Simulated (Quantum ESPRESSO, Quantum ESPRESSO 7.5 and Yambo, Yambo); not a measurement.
**Quasiparticle gap of FeS2 (Marcasite) in Yambo**

Aim: the G0W0 gap of FeS2 (Marcasite) on PBE, step by step.

Main program and level: Quantum ESPRESSO 7.5 and Yambo 5.3.0; PBE and many-body steps on it, plane waves.

Most raw output is cut from this account.

The database entry behind the starting cell differs from later determinations by our own check (an axis about 0.6 % short against later determinations), so it need not match the best structure at ambient conditions.

**1. Starting point**

The structure is orthorhombic, space group Pnnm (No. 58). The conventional cell has a = 4.440 Å, b = 5.390 Å, c = 3.370 Å, α = 90.00°, β = 90.00°, γ = 90.00°. Nearest to Fe lie 6 S at 2.21 to 2.24 Å. Nearest to S lie 3 Fe at 2.21 to 2.24 Å and 1 S at 2.25 Å. Farther neighbours and most contacts between anions are not listed.

The cell and positions come from the Crystallography Open Database and are kept as given unless a step says otherwise.

**2. Ground state**

This step: Quantum ESPRESSO 7.5; DFT, PBE, plane waves, norm-conserving pseudopotentials.

The ground-state density comes first.

Input file pw.in:

```
&control
  calculation = 'scf'
  prefix = 'x'
  outdir = 'o'
  pseudo_dir = 'pseudo'
/
&system
  ibrav = 0
  nat = 6
  ntyp = 2
  ecutwfc = 82.0
  nbnd = 35
  force_symmorphic = .true.
/
&electrons
  conv_thr = 1e-10
  electron_maxstep = 80
  mixing_beta = 0.5
/
ATOMIC_SPECIES
  Fe 55.845 Fe.upf
  S 32.06 S.upf
CELL_PARAMETERS angstrom
  4.4400000000 0.0000000000 0.0000000000
  0.0000000000 5.3900000000 0.0000000000
  0.0000000000 0.0000000000 3.3700000000
ATOMIC_POSITIONS crystal
  Fe 0.0000000000 0.0000000000 0.0000000000
  Fe 0.5000000000 0.5000000000 0.5000000000
  S 0.2030000000 0.3750000000 0.0000000000
  S 0.2970000000 0.8750000000 0.5000000000
  S 0.7970000000 0.6250000000 0.0000000000
  S 0.7030000000 0.1250000000 0.5000000000
K_POINTS automatic
  6 4 6 0 0 0
```

On the command line:

```bash
$ OMP_NUM_THREADS=1 mpirun -n 4 pw.x -nk 4 -in pw.in > pw.out
```

Wall time 74 s (4 MPI ranks of Arm Neoverse V1, shared host); peak memory 0.57 GiB; 5 min of CPU time.

This step gave:

* total energy: -8025.4771 eV
* gap: 0.8366 eV
* k of the valence top: 0.3333, 0, 0.1667
* k of the conduction bottom: 0, -0.5, -0.5
* least direct gap: 1.128 eV

The gap is indirect, with the least direct gap 0.29 eV higher.

**3. Bands along the symmetry lines**

Levels along a band path, at the cheap level, show where the edges lie and whether the meshes to come will hold them.

Input file pw.in:

```
&control
  calculation = 'bands'
  prefix = 'x'
  outdir = 'o'
  pseudo_dir = 'pseudo'
/
&system
  ibrav = 0
  nat = 6
  ntyp = 2
  ecutwfc = 82.0
  nbnd = 34
  force_symmorphic = .true.
/
&electrons
  conv_thr = 1e-9
  electron_maxstep = 80
  diago_full_acc = .true.
  diago_thr_init = 5e-6
/
ATOMIC_SPECIES
  Fe 55.845 Fe.upf
  S 32.06 S.upf
CELL_PARAMETERS angstrom
  4.4400000000 0.0000000000 0.0000000000
  0.0000000000 5.3900000000 0.0000000000
  0.0000000000 0.0000000000 3.3700000000
ATOMIC_POSITIONS crystal
  Fe 0.0000000000 0.0000000000 0.0000000000
  Fe 0.5000000000 0.5000000000 0.5000000000
  S 0.2030000000 0.3750000000 0.0000000000
  S 0.2970000000 0.8750000000 0.5000000000
  S 0.7970000000 0.6250000000 0.0000000000
  S 0.7030000000 0.1250000000 0.5000000000
K_POINTS crystal
  100
  0.00000000 0.00000000 0.00000000 1
  0.06250000 0.00000000 0.00000000 1
  0.12500000 0.00000000 0.00000000 1
  0.18750000 0.00000000 0.00000000 1
  0.25000000 0.00000000 0.00000000 1
  0.31250000 0.00000000 0.00000000 1
  0.37500000 0.00000000 0.00000000 1
  0.43750000 0.00000000 0.00000000 1
  0.50000000 0.00000000 0.00000000 1
  0.50000000 0.06250000 0.00000000 1
  0.50000000 0.12500000 0.00000000 1
  0.50000000 0.18750000 0.00000000 1
  0.50000000 0.25000000 0.00000000 1
  0.50000000 0.31250000 0.00000000 1
  0.50000000 0.37500000 0.00000000 1
  0.50000000 0.43750000 0.00000000 1
  0.50000000 0.50000000 0.00000000 1
  0.43750000 0.50000000 0.00000000 1
  0.37500000 0.50000000 0.00000000 1
  0.31250000 0.50000000 0.00000000 1
  0.25000000 0.50000000 0.00000000 1
  0.18750000 0.50000000 0.00000000 1
  0.12500000 0.50000000 0.00000000 1
  0.06250000 0.50000000 0.00000000 1
  0.00000000 0.50000000 0.00000000 1
  0.00000000 0.43750000 0.00000000 1
  0.00000000 0.37500000 0.00000000 1
  0.00000000 0.31250000 0.00000000 1
  0.00000000 0.25000000 0.00000000 1
  0.00000000 0.18750000 0.00000000 1
  0.00000000 0.12500000 0.00000000 1
  0.00000000 0.06250000 0.00000000 1
  0.00000000 0.00000000 0.00000000 1
  0.00000000 0.00000000 0.06250000 1
  0.00000000 0.00000000 0.12500000 1
  0.00000000 0.00000000 0.18750000 1
  0.00000000 0.00000000 0.25000000 1
  0.00000000 0.00000000 0.31250000 1
  0.00000000 0.00000000 0.37500000 1
  0.00000000 0.00000000 0.43750000 1
  0.00000000 0.00000000 0.50000000 1
  0.06250000 0.00000000 0.50000000 1
  0.12500000 0.00000000 0.50000000 1
  0.18750000 0.00000000 0.50000000 1
  0.25000000 0.00000000 0.50000000 1
  0.31250000 0.00000000 0.50000000 1
  0.37500000 0.00000000 0.50000000 1
  0.43750000 0.00000000 0.50000000 1
  0.50000000 0.00000000 0.50000000 1
  0.50000000 0.06250000 0.50000000 1
  0.50000000 0.12500000 0.50000000 1
  0.50000000 0.18750000 0.50000000 1
  0.50000000 0.25000000 0.50000000 1
  0.50000000 0.31250000 0.50000000 1
  0.50000000 0.37500000 0.50000000 1
  0.50000000 0.43750000 0.50000000 1
  0.50000000 0.50000000 0.50000000 1
  0.43750000 0.50000000 0.50000000 1
  0.37500000 0.50000000 0.50000000 1
  0.31250000 0.50000000 0.50000000 1
  0.25000000 0.50000000 0.50000000 1
  0.18750000 0.50000000 0.50000000 1
  0.12500000 0.50000000 0.50000000 1
  0.06250000 0.50000000 0.50000000 1
  0.00000000 0.50000000 0.50000000 1
  0.00000000 0.43750000 0.50000000 1
  0.00000000 0.37500000 0.50000000 1
  0.00000000 0.31250000 0.50000000 1
  0.00000000 0.25000000 0.50000000 1
  0.00000000 0.18750000 0.50000000 1
  0.00000000 0.12500000 0.50000000 1
  0.00000000 0.06250000 0.50000000 1
  0.00000000 0.00000000 0.50000000 1
  0.50000000 0.00000000 0.00000000 1
  0.50000000 0.00000000 0.06250000 1
  0.50000000 0.00000000 0.12500000 1
  0.50000000 0.00000000 0.18750000 1
  0.50000000 0.00000000 0.25000000 1
  0.50000000 0.00000000 0.31250000 1
  0.50000000 0.00000000 0.37500000 1
  0.50000000 0.00000000 0.43750000 1
  0.50000000 0.00000000 0.50000000 1
  0.00000000 0.50000000 0.00000000 1
  0.00000000 0.50000000 0.06250000 1
  0.00000000 0.50000000 0.12500000 1
  0.00000000 0.50000000 0.18750000 1
  0.00000000 0.50000000 0.25000000 1
  0.00000000 0.50000000 0.31250000 1
  0.00000000 0.50000000 0.37500000 1
  0.00000000 0.50000000 0.43750000 1
  0.00000000 0.50000000 0.50000000 1
  0.50000000 0.50000000 0.00000000 1
  0.50000000 0.50000000 0.06250000 1
  0.50000000 0.50000000 0.12500000 1
  0.50000000 0.50000000 0.18750000 1
  0.50000000 0.50000000 0.25000000 1
  0.50000000 0.50000000 0.31250000 1
  0.50000000 0.50000000 0.37500000 1
  0.50000000 0.50000000 0.43750000 1
  0.50000000 0.50000000 0.50000000 1
```

The job ended after 31 s (4 MPI ranks; peak memory 0.34 GiB; 2 min of CPU time).

This step gave:

```yaml
gap: 0.7870 eV
k_of_the_valence_top: 0.4375, 0, 0
k_of_the_conduction_bottom: 0, 0.5, 0.5
least_direct_gap: 1.118 eV
```

The gap is 0.787 eV, −0.050 eV from the run before at this level.

The electronic bands at the labelled points (eV, zero at the top of the highest filled band):

| point | band 25 | band 26 | band 27 | band 28 | band 29 | band 30 | band 31 | band 32 |
| --- | --- | --- | --- | --- | --- | --- | --- | --- |
| Γ | -1.02 | -0.84 | -0.80 | -0.55 | 1.11 | 1.37 | 2.63 | 3.03 |
| halfway | -0.90 | -0.79 | -0.79 | -0.37 | 1.55 | 1.65 | 1.96 | 2.18 |
| X | -0.73 | -0.73 | -0.14 | -0.14 | 1.73 | 1.73 | 1.81 | 1.81 |
| halfway | -0.87 | -0.87 | -0.48 | -0.48 | 1.70 | 1.70 | 1.84 | 1.84 |
| S | -1.20 | -1.20 | -0.97 | -0.97 | 1.33 | 1.33 | 1.92 | 1.92 |
| halfway | -0.89 | -0.89 | -0.51 | -0.51 | 1.40 | 1.40 | 2.34 | 2.34 |
| Y | -0.89 | -0.89 | -0.36 | -0.36 | 1.08 | 1.08 | 2.39 | 2.39 |
| halfway | -1.01 | -0.78 | -0.64 | -0.54 | 1.04 | 1.21 | 2.59 | 2.75 |
| Γ | -1.02 | -0.84 | -0.80 | -0.55 | 1.11 | 1.37 | 2.63 | 3.03 |
| halfway | -1.04 | -1.00 | -0.19 | -0.07 | 1.53 | 1.57 | 1.60 | 2.42 |
| Z | -0.96 | -0.96 | -0.41 | -0.41 | 1.42 | 1.42 | 1.63 | 1.63 |
| halfway | -0.89 | -0.89 | -0.37 | -0.37 | 1.25 | 1.25 | 1.74 | 1.74 |
| U | -0.83 | -0.83 | -0.35 | -0.35 | 1.46 | 1.46 | 1.82 | 1.82 |
| halfway | -0.95 | -0.95 | -0.35 | -0.35 | 1.51 | 1.51 | 1.73 | 1.73 |
| R | -0.67 | -0.67 | -0.37 | -0.37 | 1.53 | 1.53 | 2.04 | 2.04 |
| halfway | -1.14 | -1.14 | -0.38 | -0.38 | 1.15 | 1.15 | 2.21 | 2.21 |
| T | -1.50 | -1.50 | -0.38 | -0.38 | 0.79 | 0.79 | 2.17 | 2.17 |
| halfway | -1.05 | -1.05 | -0.40 | -0.40 | 1.04 | 1.04 | 2.01 | 2.01 |
| Z | -0.96 | -0.96 | -0.41 | -0.41 | 1.42 | 1.42 | 1.63 | 1.63 |
| jump to X | -0.73 | -0.73 | -0.14 | -0.14 | 1.73 | 1.73 | 1.81 | 1.81 |
| halfway | -0.94 | -0.94 | -0.27 | -0.27 | 1.01 | 1.01 | 2.14 | 2.14 |
| U | -0.83 | -0.83 | -0.35 | -0.35 | 1.46 | 1.46 | 1.82 | 1.82 |
| jump to Y | -0.89 | -0.89 | -0.36 | -0.36 | 1.08 | 1.08 | 2.39 | 2.39 |
| halfway | -0.99 | -0.99 | -0.05 | -0.05 | 1.30 | 1.30 | 1.89 | 1.89 |
| T | -1.50 | -1.50 | -0.38 | -0.38 | 0.79 | 0.79 | 2.17 | 2.17 |
| jump to S | -1.20 | -1.20 | -0.97 | -0.97 | 1.33 | 1.33 | 1.92 | 1.92 |

**4. Empty states on the mesh, 4×2×4 mesh, 146 bands**

The sums over transitions need many empty states on a uniform mesh; this step solves for them.

Input file pw.in:

```
&control
  calculation = 'nscf'
  prefix = 'x'
  outdir = 'o'
  pseudo_dir = 'pseudo'
/
&system
  ibrav = 0
  nat = 6
  ntyp = 2
  ecutwfc = 82.0
  nbnd = 146
  force_symmorphic = .true.
/
&electrons
  conv_thr = 1e-9
  electron_maxstep = 80
  diago_full_acc = .true.
  diago_thr_init = 5e-6
/
ATOMIC_SPECIES
  Fe 55.845 Fe.upf
  S 32.06 S.upf
CELL_PARAMETERS angstrom
  4.4400000000 0.0000000000 0.0000000000
  0.0000000000 5.3900000000 0.0000000000
  0.0000000000 0.0000000000 3.3700000000
ATOMIC_POSITIONS crystal
  Fe 0.0000000000 0.0000000000 0.0000000000
  Fe 0.5000000000 0.5000000000 0.5000000000
  S 0.2030000000 0.3750000000 0.0000000000
  S 0.2970000000 0.8750000000 0.5000000000
  S 0.7970000000 0.6250000000 0.0000000000
  S 0.7030000000 0.1250000000 0.5000000000
K_POINTS automatic
  4 2 4 0 0 0
```

The job ended after 44 s (4 MPI ranks; peak memory 0.58 GiB).

Numbers from this step:

```
gap                                                           : 0.8285 eV
k of the valence top                                          : 0.25, 0, 0.25
k of the conduction bottom                                    : 0, -0.5, -0.5
least direct gap                                              : 1.171 eV
k points computed                                             : 18
lowest point of the top converged band, above the valence top : 59.7643 eV
```

On this mesh the gap is 0.829 eV.

**5. Conversion and set-up**

This step: Yambo 5.3.0; conversion and set-up on PBE, plane waves, norm-conserving pseudopotentials.

The states are converted to the many-body program's format and the q mesh is built.

On the command line:

```bash
$ (cd o/x.save; p2y > p2y.log; mv SAVE ../..); yambo > setup.log
```

**6. Screening and self-energy, 4×2×4 mesh, 146 bands, screening to 122.5 eV**

Now the one-shot GW correction: screening in the RPA, then the self-energy of the levels asked for.

This step: G0W0 on PBE, plane waves, norm-conserving pseudopotentials.

Input file gw1.in:

```
HF_and_locXC
gw0
dyson
ppa
em1d
rim_cut
RandQpts= 1000000
RandGvec= 1 RL
EXXRLvcs= 82 Ry
VXCRLvcs= 328 Ry
Chimod= "HARTREE"
% BndsRnXp
 1 | 146 |
%
NGsBlkXp= 9 Ry
% LongDrXp
 1 | 1 | 1 |
%
% GbndRnge
 1 | 146 |
%
DysSolver= "n"
ExtendOut
PPAPntXp= 27.21138 eV
% QPkrange
 8 | 8 | 27 | 30 |
 6 | 6 | 27 | 30 |
 1 | 1 | 27 | 30 |
%
```

On the command line:

```bash
$ OMP_NUM_THREADS=1 mpirun -n 4 yambo -F gw1.in -J gw1 -C gw1 > gw1.log
```

This step gave:

- G0W0 gap on the points computed: 0.4709 eV
- starting gap on the mesh: 0.8285 eV
- k of the valence top: 0.25, 0, 0.25
- k of the conduction bottom: 0, 0, 0
- least direct G0W0 gap on the computed points: 0.8880 eV
- Z at the valence top: 0.7221
- Z at the conduction bottom: 0.7864

The gap on the mesh goes from 0.83 eV to 0.47 eV, a correction of −0.36 eV.

Limits: finite bands, cutoff and mesh; no spin polarisation; d states lean on the start; coarse k mesh. v1 is the top filled band, c1 the lowest empty one. Levels before and after the correction, in eV, zero at the valence-band top of each column:

```
           conduction bottom  valence top
Kohn-Sham               0.83         0.00
     G0W0               0.47         0.00
```

|  | level | energy (eV) |
| --- | --- | --- |
| Kohn-Sham | Γ v2 | -0.758 |
| Kohn-Sham | Γ v1 | -0.508 |
| Kohn-Sham | Γ c1 | 1.150 |
| Kohn-Sham | Γ c2 | 1.414 |
| Kohn-Sham | (0.25 0 0.25) v2 | -0.202 |
| Kohn-Sham | (0.25 0 0.25) v1 | 0.000 |
| Kohn-Sham | (0.25 0 0.25) c1 | 1.298 |
| Kohn-Sham | (0.25 0 0.25) c2 | 1.657 |
| G0W0 | Γ v2 | -0.617 |
| G0W0 | Γ v1 | -0.417 |
| G0W0 | Γ c1 | 0.471 |
| G0W0 | Γ c2 | 1.760 |
| G0W0 | (0.25 0 0.25) v2 | -0.239 |
| G0W0 | (0.25 0 0.25) v1 | 0.000 |
| G0W0 | (0.25 0 0.25) c1 | 1.487 |
| G0W0 | (0.25 0 0.25) c2 | 1.800 |

**7. Where the time went**

Times are wall times on the hardware named with each run, good to a factor of about two.

| step | time | memory (GiB) |
| --- | --- | --- |
| ground state | 74 s | 0.57 |
| bands along the symmetry lines | 31 s | 0.34 |
| empty states on the mesh | 44 s | 0.58 |

**8. Summary of results**

```yaml
pbe_gap: 0.79 eV, indirect
g0w0_gap_on_the_mesh: 0.47 eV
g0w0_gap_over_the_zone_rigid_shift: 0.43 eV
gw_settings: 4×2×4 mesh, 146 bands, screening to 122.5 eV, Godby-Needs plasmon pole
known_limits: not at the basis limit; no spin polarisation; d states lean on the start; coarse k mesh
```

In words: G0W0 moves the gap on the mesh from 0.83 eV to 0.47 eV (−0.36 eV), with Z of 0.72 and 0.79 at the edges. The mesh misses the band edges by 0.04 eV in all; a rigid shift gives 0.43 eV for the zone. Only 3 of the mesh's irreducible points were corrected, so a valley elsewhere could overtake. The dearest step here is «screening and self-energy». Bands and cutoff are finite, so the gap is not at the basis limit. The miss can reach some tenths of an eV and take either sign; the mesh is an error of its own. In the G0W0 run levels were corrected at 3 k points alone, so a gap called «on the mesh» is the least over those, and an edge elsewhere would be missed. The 4×2×4 mesh is coarse for this cell, which bears on the long-range parts of exchange and screening. The runs have no spin polarisation. For a closed low-spin shell that is the natural state; where a d or f shell is open it is a constraint, and the gap is then not the crystal's own. With d states at the gap, one-shot GW leans hard on its start.

[Paths, hosts, dates, memory and timing lines, banners, echoed tables and standing remarks are left out of the program output.]

[Logs are printed without paths, hosts, clocks, repeated set-up lines and the standing remarks that a program may print on its own settings, such as how far it seeks lower states.]

[Runs of the session that timed out or met a known fault of the program may be left out.]

[Hosts, paths, dates, database ids (printed as entryN), source tags and the programs' standing remarks are cut or masked in the printed files.]
